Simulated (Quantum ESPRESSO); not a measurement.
# Gd2O3 (P-3m1): zone-centre phonons, part 4 of 4

Aim: the zone-centre modes of Gd2O3 (P-3m1).

Quantum ESPRESSO 7.5; DFT PBEsol, scalar-relativistic, plane waves, PseudoDojo norm-conserving, 4f in core pseudopotentials.

So far. Step 5 (Linear response at Γ): The acoustic modes at Γ come out as far as 11.2 cm⁻¹ from zero, where they should vanish, a sizeable error of basis and grid or of the response kernel of this functional; the Born charges miss their sum rule by 5.7e-4 e, which is good. Step 6 (Modes with the sum rule): The rule also moves an optical mode by 2.3 cm⁻¹.

## (8) Check by a frozen phonon

The atoms are moved along one mode, by 0.015 Å at most in any Cartesian component, and the restoring forces give its frequency without the response code: a check of the response kernel of this functional.

Contents of frozen.in:

```
&CONTROL
  calculation = 'scf'
  prefix      = 'x'
  outdir      = './tmp'
  pseudo_dir  = './pseudo'
  tprnfor     = .true.
/
&SYSTEM
  ibrav       = 4
  celldm(1)   = 6.95676931
  celldm(3)   = 1.57833065
  nat         = 5
  ntyp        = 2
  ecutwfc     = 84.0
  input_dft   = 'pbesol'
  occupations = 'fixed'
  nbnd        = 22
/
&ELECTRONS
  conv_thr         = 1.0d-11
  mixing_beta      = 0.7
  electron_maxstep = 100
/
ATOMIC_SPECIES
 Gd    157.2500  Gd.upf
 O      15.9990  O.upf
ATOMIC_POSITIONS crystal
 Gd     0.669246294   0.330343435   0.750893436
 Gd     0.330753706   0.669656565   0.249106564
 O      0.000000000   0.000000000   0.000000000
 O      0.665345359   0.334863458   0.354765576
 O      0.334654641   0.665136542   0.645234424
K_POINTS automatic
 9 9 4 0 0 0
```

Command:

```sh
OMP_NUM_THREADS=1 mpirun -n 4 pw.x -nk 4 -in frozen.in > frozen.out
```

The program printed:

```text
[banners, grids, parts of the stress and lines that vanish by symmetry left out]
[banner, memory and clock lines left out]
Program PWSCF v.7.5

     IMPORTANT: XC functional enforced from input :
     Exchange-correlation= PBESOL
                           (   1   4  10   8   0   0   0)
     Any further DFT definition will be discarded
     Please, verify this is what you really want

     G-vector sticks info

     bravais-lattice index     =            4
     lattice parameter (alat)  =       6.9568  a.u.
     unit-cell volume          =     460.2051 (a.u.)^3
     number of atoms/cell      =            5
     number of atomic types    =            2
     number of electrons       =        40.00
     number of Kohn-Sham states=           22
     kinetic-energy cutoff     =      84.0000  Ry
     charge density cutoff     =     336.0000  Ry
     scf convergence threshold =      1.0E-11
     mixing beta               =       0.7000
     number of iterations used =            8  plain     mixing
     Exchange-correlation= PBESOL
                           (   1   4  10   8   0   0   0)

     celldm(1)=   6.956769  celldm(2)=   0.000000  celldm(3)=   1.578331
     celldm(4)=   0.000000  celldm(5)=   0.000000  celldm(6)=   0.000000

     crystal axes: (cart. coord. in units of alat)
               a(1) = (   1.000000   0.000000   0.000000 )
               a(2) = (  -0.500000   0.866025   0.000000 )
               a(3) = (   0.000000   0.000000   1.578331 )

     reciprocal axes: (cart. coord. in units 2 pi/alat)
               b(1) = (  1.000000  0.577350 -0.000000 )
               b(2) = (  0.000000  1.154701  0.000000 )
               b(3) = (  0.000000 -0.000000  0.633581 )

     PseudoPot. # 1 for Gd read from file:
     ./pseudo/Gd.upf
     Pseudo is Norm-conserving + core correction, Zval = 11.0
     Using radial grid of 1776 points,  7 beta functions with:
                l(1) =   0
                l(2) =   0
                l(3) =   1
                l(4) =   1
                l(5) =   2
                l(6) =   2
                l(7) =   3

     PseudoPot. # 2 for O  read from file:
     ./pseudo/O.upf
     Pseudo is Norm-conserving + core correction, Zval =  6.0
     Using radial grid of  936 points,  5 beta functions with:
                l(1) =   0
                l(2) =   0
                l(3) =   1
                l(4) =   1
                l(5) =   2

     atomic species   valence    mass     pseudopotential
     Gd               11.00   157.25000     Gd( 1.00)
     O                 6.00    15.99900     O ( 1.00)

      2 Sym. Ops., with inversion, found

   Cartesian axes

     site n.     atom                  positions (alat units)
         1        Gd     tau(   1) = (   0.5040746   0.2860858   1.1851581  )
         2        Gd     tau(   2) = (  -0.0040746   0.5799396   0.3931725  )
         3        O      tau(   3) = (   0.0000000   0.0000000   0.0000000  )
         4        O      tau(   4) = (   0.4979136   0.2900003   0.5599374  )
         5        O      tau(   5) = (   0.0020864   0.5760251   1.0183933  )

     number of k points=   163

     Number of k-points >= 100: set verbosity='high' to print them.

     Dense  grid:    47843 G-vectors     FFT dimensions: (  45,  45,  72)

     Initial potential from superposition of free atoms

     starting charge      39.9908, renormalised to      40.0000
     Starting wfcs are   32 randomized atomic wfcs

     per-process dynamical memory:   121.8 Mb

     Self-consistent Calculation

     iteration #  1     ecut=    84.00 Ry     beta= 0.70
     Davidson diagonalization with overlap
     ethr =  1.00E-02,  avg # of iterations =  2.0

     total energy              =    -264.94824092 Ry
     estimated scf accuracy    <       1.57821442 Ry

     iteration #  2     ecut=    84.00 Ry     beta= 0.70
     Davidson diagonalization with overlap
     ethr =  3.95E-03,  avg # of iterations =  4.0

     total energy              =    -265.30514236 Ry
     estimated scf accuracy    <       2.71652934 Ry

     iteration #  3     ecut=    84.00 Ry     beta= 0.70
     Davidson diagonalization with overlap
     ethr =  3.95E-03,  avg # of iterations =  2.1

     total energy              =    -265.59698993 Ry
     estimated scf accuracy    <       0.16340593 Ry

     iteration #  4     ecut=    84.00 Ry     beta= 0.70
     Davidson diagonalization with overlap
     ethr =  4.09E-04,  avg # of iterations =  6.2

     total energy              =    -265.80143509 Ry
     estimated scf accuracy    <       0.11884395 Ry

     iteration #  5     ecut=    84.00 Ry     beta= 0.70
     Davidson diagonalization with overlap
     ethr =  2.97E-04,  avg # of iterations =  1.5

     total energy              =    -265.78957331 Ry
     estimated scf accuracy    <       0.06258512 Ry

     iteration #  6     ecut=    84.00 Ry     beta= 0.70
     Davidson diagonalization with overlap
     ethr =  1.56E-04,  avg # of iterations =  1.7

     total energy              =    -265.79486545 Ry
     estimated scf accuracy    <       0.02317413 Ry

     iteration #  7     ecut=    84.00 Ry     beta= 0.70
     Davidson diagonalization with overlap
     ethr =  5.79E-05,  avg # of iterations =  1.7

     total energy              =    -265.78409179 Ry
     estimated scf accuracy    <       0.02802026 Ry

     iteration #  8     ecut=    84.00 Ry     beta= 0.70
     Davidson diagonalization with overlap
     ethr =  5.79E-05,  avg # of iterations =  2.4

     total energy              =    -265.78605646 Ry
     estimated scf accuracy    <       0.00277772 Ry

     iteration #  9     ecut=    84.00 Ry     beta= 0.70
     Davidson diagonalization with overlap
     c_bands:  2 eigenvalues not converged
     c_bands:  1 eigenvalues not converged
     c_bands:  1 eigenvalues not converged
     ethr =  6.94E-06,  avg # of iterations =  9.0

     total energy              =    -265.79137150 Ry
     estimated scf accuracy    <       0.02771135 Ry

     iteration # 10     ecut=    84.00 Ry     beta= 0.70
     Davidson diagonalization with overlap
     ethr =  6.94E-06,  avg # of iterations =  2.6

     total energy              =    -265.78835074 Ry
     estimated scf accuracy    <       0.01075658 Ry

     iteration # 11     ecut=    84.00 Ry     beta= 0.70
     Davidson diagonalization with overlap
     ethr =  6.94E-06,  avg # of iterations =  5.1

     total energy              =    -265.79034165 Ry
     estimated scf accuracy    <       0.00009031 Ry

     iteration # 12     ecut=    84.00 Ry     beta= 0.70
     Davidson diagonalization with overlap
     ethr =  2.26E-07,  avg # of iterations =  7.9

     total energy              =    -265.79061497 Ry
     estimated scf accuracy    <       0.00088432 Ry

     iteration # 13     ecut=    84.00 Ry     beta= 0.70
     Davidson diagonalization with overlap
     ethr =  2.26E-07,  avg # of iterations =  1.8

     total energy              =    -265.79038872 Ry
     estimated scf accuracy    <       0.00065197 Ry

     iteration # 14     ecut=    84.00 Ry     beta= 0.70
     Davidson diagonalization with overlap
     ethr =  2.26E-07,  avg # of iterations =  5.0

     total energy              =    -265.79046408 Ry
     estimated scf accuracy    <       0.00003805 Ry

[...]
total energy              =    -265.79046357 Ry
[...]
iteration # 20     ecut=    84.00 Ry     beta= 0.70
     Davidson diagonalization with overlap
     ethr =  2.70E-10,  avg # of iterations =  2.4

     total energy              =    -265.79046357 Ry
     estimated scf accuracy    <       0.00000005 Ry

     iteration # 21     ecut=    84.00 Ry     beta= 0.70
     Davidson diagonalization with overlap
     ethr =  1.35E-10,  avg # of iterations =  3.1

     total energy              =    -265.79046358 Ry
     estimated scf accuracy    <          6.1E-09 Ry

     iteration # 22     ecut=    84.00 Ry     beta= 0.70
     Davidson diagonalization with overlap
     c_bands:  1 eigenvalues not converged
     ethr =  1.52E-11,  avg # of iterations =  5.9

     total energy              =    -265.79046358 Ry
     estimated scf accuracy    <          2.0E-09 Ry

     iteration # 23     ecut=    84.00 Ry     beta= 0.70
     Davidson diagonalization with overlap
     ethr =  4.88E-12,  avg # of iterations =  2.3

     total energy              =    -265.79046358 Ry
     estimated scf accuracy    <          5.4E-11 Ry

     iteration # 24     ecut=    84.00 Ry     beta= 0.70
     Davidson diagonalization with overlap
     ethr =  1.35E-13,  avg # of iterations =  9.0

     total energy              =    -265.79046358 Ry
     estimated scf accuracy    <          8.4E-10 Ry

     iteration # 25     ecut=    84.00 Ry     beta= 0.70
     Davidson diagonalization with overlap
     ethr =  1.35E-13,  avg # of iterations =  6.8

     total energy              =    -265.79046358 Ry
     estimated scf accuracy    <          3.6E-11 Ry

     iteration # 26     ecut=    84.00 Ry     beta= 0.70
     Davidson diagonalization with overlap
     ethr =  1.00E-13,  avg # of iterations =  3.6

     End of self-consistent calculation

     Number of k-points >= 100: set verbosity='high' to print the bands.

     highest occupied, lowest unoccupied level (ev):    10.3525   14.3818

!    total energy              =    -265.79046358 Ry
     estimated scf accuracy    <          3.2E-12 Ry

     The total energy is the sum of the following terms:
     one-electron contribution =     -32.95308302 Ry
     hartree contribution      =      41.08948947 Ry
     xc contribution           =     -66.11542461 Ry
     ewald contribution        =    -207.81144543 Ry

     convergence has been achieved in  26 iterations

     Forces acting on atoms (cartesian axes, Ry/au):

     atom    1 type  1   force =    -0.00374651    0.00238917    0.00004158
     atom    2 type  1   force =     0.00374651   -0.00238917   -0.00004158
     atom    3 type  2   force =     0.00000000    0.00000000    0.00000000
     atom    4 type  2   force =     0.00023734   -0.00014297    0.00001457
     atom    5 type  2   force =    -0.00023734    0.00014297   -0.00001457

     Total force =     0.006297     Total SCF correction =     0.000002

     XML data file, charge density, pseudopotentials, collected wavefunctions
```

Run time: 5.5 min. Hardware: 4 MPI ranks of Arm Neoverse V1, shared host.

Numbers from this step:

```
gap on the k-mesh              : 4.029 eV
frequency from the forces      : 105.7 cm⁻¹
frequency from linear response : 106 cm⁻¹
```

The forces give 105.7 cm⁻¹ against 106.0 cm⁻¹ from linear response after the sum rule.

## (9) Modes along a direction of q (1 0 0)

A longitudinal polar mode sets up a macroscopic field that stiffens it; the term hangs on the direction from which q goes to zero.

Contents of dynmat.in:

```
&INPUT
  fildyn = 'g.dyn'
  asr    = 'crystal'
  fileig = 'dynmat.eig'
  q(1)   = 1.0
  q(2)   = 0.0
  q(3)   = 0.0
/
```

Command:

```sh
dynmat.x -in dynmat.in > dynmat.out
```

The program printed:

```text
[banner, memory and clock lines left out]
Program DYNMAT v.7.5

     Reading Dynamical Matrix from file g.dyn
     ...Force constants read
     ...epsilon and Z* read
     Acoustic Sum Rule: || Z*(ASR) - Z*(orig)|| =    3.592231E-04
     Acoustic Sum Rule: ||dyn(ASR) - dyn(orig)||=    3.235832E-03

     Polarizability (A^3 units)
     multiply by 0.452243 for Clausius-Mossotti correction
        19.979194    0.000000    0.000000
         0.000000   19.979194    0.000000
         0.000000   -0.000000   19.198368

     IR activities are in (D/A)^2/amu units

# mode   [cm-1]    [THz]      IR
    1     -0.00   -0.0000    0.0000
    2      0.00    0.0000    0.0000
    3      0.00    0.0000    0.0000
    4    106.03    3.1787    0.0000
    5    106.03    3.1787    0.0000
    6    195.43    5.8589    0.0000
    7    204.23    6.1228   19.9937
    8    234.38    7.0265   27.0969
    9    326.24    9.7804    3.4570
   10    446.81   13.3951   14.8424
   11    460.46   13.8042    0.0000
   12    476.28   14.2786    1.9183
   13    492.87   14.7759    0.0000
   14    492.87   14.7759    0.0000
   15    606.34   18.1775   31.3791

   )
[end of the log left out, with the tail of the file of modes that dynmat.x writes under the same name]
```

The job ended after 0.45 s (1 thread).

This step gave:

| Item | Value |
| --- | --- |
| highest mode moved by the LO-TO term | 606.3 cm⁻¹ |

Zone-centre frequencies as printed; negative means imaginary. Modes:

```csv
mode,frequency (cm⁻¹)
1,0
2,0
3,0
4,106
5,106
6,195.4
7,204.2
8,234.4
9,326.2
10,446.8
11,460.5
12,476.3
13,492.9
14,492.9
15,606.3
```

The field moves 2 modes; the highest of them now lies at 606 cm⁻¹, where the highest that moved away lay at 447.

## (10) The LO-TO splitting (0 0 1)

Contents of dynmat.in:

```
&INPUT
  fildyn = 'g.dyn'
  asr    = 'crystal'
  fileig = 'dynmat.eig'
  q(1)   = 0.0
  q(2)   = 0.0
  q(3)   = 1.0
/
```

Command:

```sh
dynmat.x -in dynmat.in > dynmat.out
```

The program printed:

```text
[banner, memory and clock lines left out]
Program DYNMAT v.7.5

     Reading Dynamical Matrix from file g.dyn
     ...Force constants read
     ...epsilon and Z* read
     Acoustic Sum Rule: || Z*(ASR) - Z*(orig)|| =    3.592231E-04
     Acoustic Sum Rule: ||dyn(ASR) - dyn(orig)||=    3.235832E-03

     Polarizability (A^3 units)
     multiply by 0.452243 for Clausius-Mossotti correction
        19.979194    0.000000    0.000000
         0.000000   19.979194    0.000000
         0.000000   -0.000000   19.198368

     IR activities are in (D/A)^2/amu units

# mode   [cm-1]    [THz]      IR
    1     -0.00   -0.0000    0.0000
    2     -0.00   -0.0000    0.0000
    3      0.00    0.0000    0.0000
    4    106.03    3.1787    0.0000
    5    106.03    3.1787    0.0000
    6    195.43    5.8589    0.0000
    7    204.23    6.1228   19.9937
    8    204.23    6.1228   19.9937
    9    437.24   13.1082    7.0928
   10    446.81   13.3951   14.8424
   11    446.81   13.3951   14.8424
   12    460.46   13.8042    0.0000
   13    492.87   14.7759    0.0000
   14    492.87   14.7759    0.0000
   15    539.05   16.1604   21.9224

   )
[end of the log left out, with the tail of the file of modes that dynmat.x writes under the same name]
```

It took 0.45 s on 1 thread.

This step gave:

```
highest mode moved by the LO-TO term : 539.0 cm⁻¹
```

Zone-centre frequencies as printed; negative means imaginary. Modes:

```
mode  frequency (cm⁻¹)
   1                 0
   2                 0
   3                 0
   4               106
   5               106
   6             195.4
   7             204.2
   8             204.2
   9             437.2
  10             446.8
  11             446.8
  12             460.5
  13             492.9
  14             492.9
  15               539
```

The field moves 2 modes; the highest of them now lies at 539 cm⁻¹, where the highest that moved away lay at 476.

## (11) Modes along a direction of q (1 1 1)

Contents of dynmat.in:

```
&INPUT
  fildyn = 'g.dyn'
  asr    = 'crystal'
  fileig = 'dynmat.eig'
  q(1)   = 1.0
  q(2)   = 1.0
  q(3)   = 1.0
/
```

Command:

```sh
dynmat.x -in dynmat.in > dynmat.out
```

The program printed:

```text
[banners, grids, parts of the stress and lines that vanish by symmetry left out]
[banner, memory and clock lines left out]
Program DYNMAT v.7.5

     Reading Dynamical Matrix from file g.dyn
     ...Force constants read
     ...epsilon and Z* read
     Acoustic Sum Rule: || Z*(ASR) - Z*(orig)|| =    3.592231E-04
     Acoustic Sum Rule: ||dyn(ASR) - dyn(orig)||=    3.235832E-03

     Polarizability (A^3 units)
     multiply by 0.452243 for Clausius-Mossotti correction
        19.979194    0.000000    0.000000
         0.000000   19.979194    0.000000
         0.000000   -0.000000   19.198368

     IR activities are in (D/A)^2/amu units

# mode   [cm-1]    [THz]      IR
    1     -0.00   -0.0000    0.0000
    2      0.00    0.0000    0.0000
[...]
14    492.87   14.7759    0.0000
   15    587.83   17.6227   29.8094

   )
[end of the log left out, with the tail of the file of modes that dynmat.x writes under the same name]
```

Elapsed: 0.45 s, on 1 thread.

This step gave:

```yaml
highest_mode_moved_by_the_lo_to_term: 587.8 cm⁻¹
```

Zone-centre frequencies as printed; negative means imaginary. Modes:

```
mode  frequency (cm⁻¹)
   1                 0
   2                 0
   3                 0
   4               106
   5               106
   6             195.4
   7             204.2
   8             221.8
   9             354.1
  10             446.8
  11             460.5
  12             474.4
  13             492.9
  14             492.9
  15             587.8
```

The field moves 4 modes; the highest of them now lies at 588 cm⁻¹, where the highest that moved away lay at 476.

## (12) What came out

```yaml
space_group_after_relaxation: P-3m1
volume_per_atom: 13.6 Å³
gap_on_the_k_mesh: 4.03 eV
highest_optical_zone_centre_mode_no_lo_to_term: 492.9 cm⁻¹
lowest_optical_zone_centre_mode: 106.0 cm⁻¹
highest_mode_moved_by_the_lo_to_term: 606.3 cm⁻¹
mean_high_frequency_dielectric_constant: 4.63
largest_born_charge_in_size_third_of_the_trace: 3.85 e
mean_static_dielectric_constant: 21.4
imaginary_optical_modes_at_the_zone_centre_no_q_mesh_in_this_session: none
```

At the PBEsol level the optical modes of Gd2O3 (P-3m1) at the zone centre (no LO-TO term) run from 106 to 493 cm⁻¹. Along the directions run, the highest mode that the macroscopic field moves lies at 606 cm⁻¹. Lattice motion raises the mean dielectric constant from 4.634 to 21.41. Of the 12 optical modes, 6 are Raman active alone and 6 are infrared active alone; inversion symmetry keeps the two sets apart. These are harmonic frequencies at zero temperature: anharmonic shifts and linewidths and thermal expansion are left out. Spin-orbit coupling is left out, which can matter for the heavy elements here. The 4f electrons are frozen in the core as for a trivalent ion, in files made for PBE, so their moments and any magnetic order are left out. The structure comes from a database and need not be the phase that is stable at ambient conditions.

[Host names and launcher messages were left out of these logs when they were recorded.]

[Logs are printed without paths, hosts, clocks, repeated set-up lines and the standing remarks that a program may print on its own settings, such as how far it seeks lower states.]

[Hosts, paths, dates, database ids (printed as entryN), source tags and the programs' standing remarks are cut or masked in the printed files.]
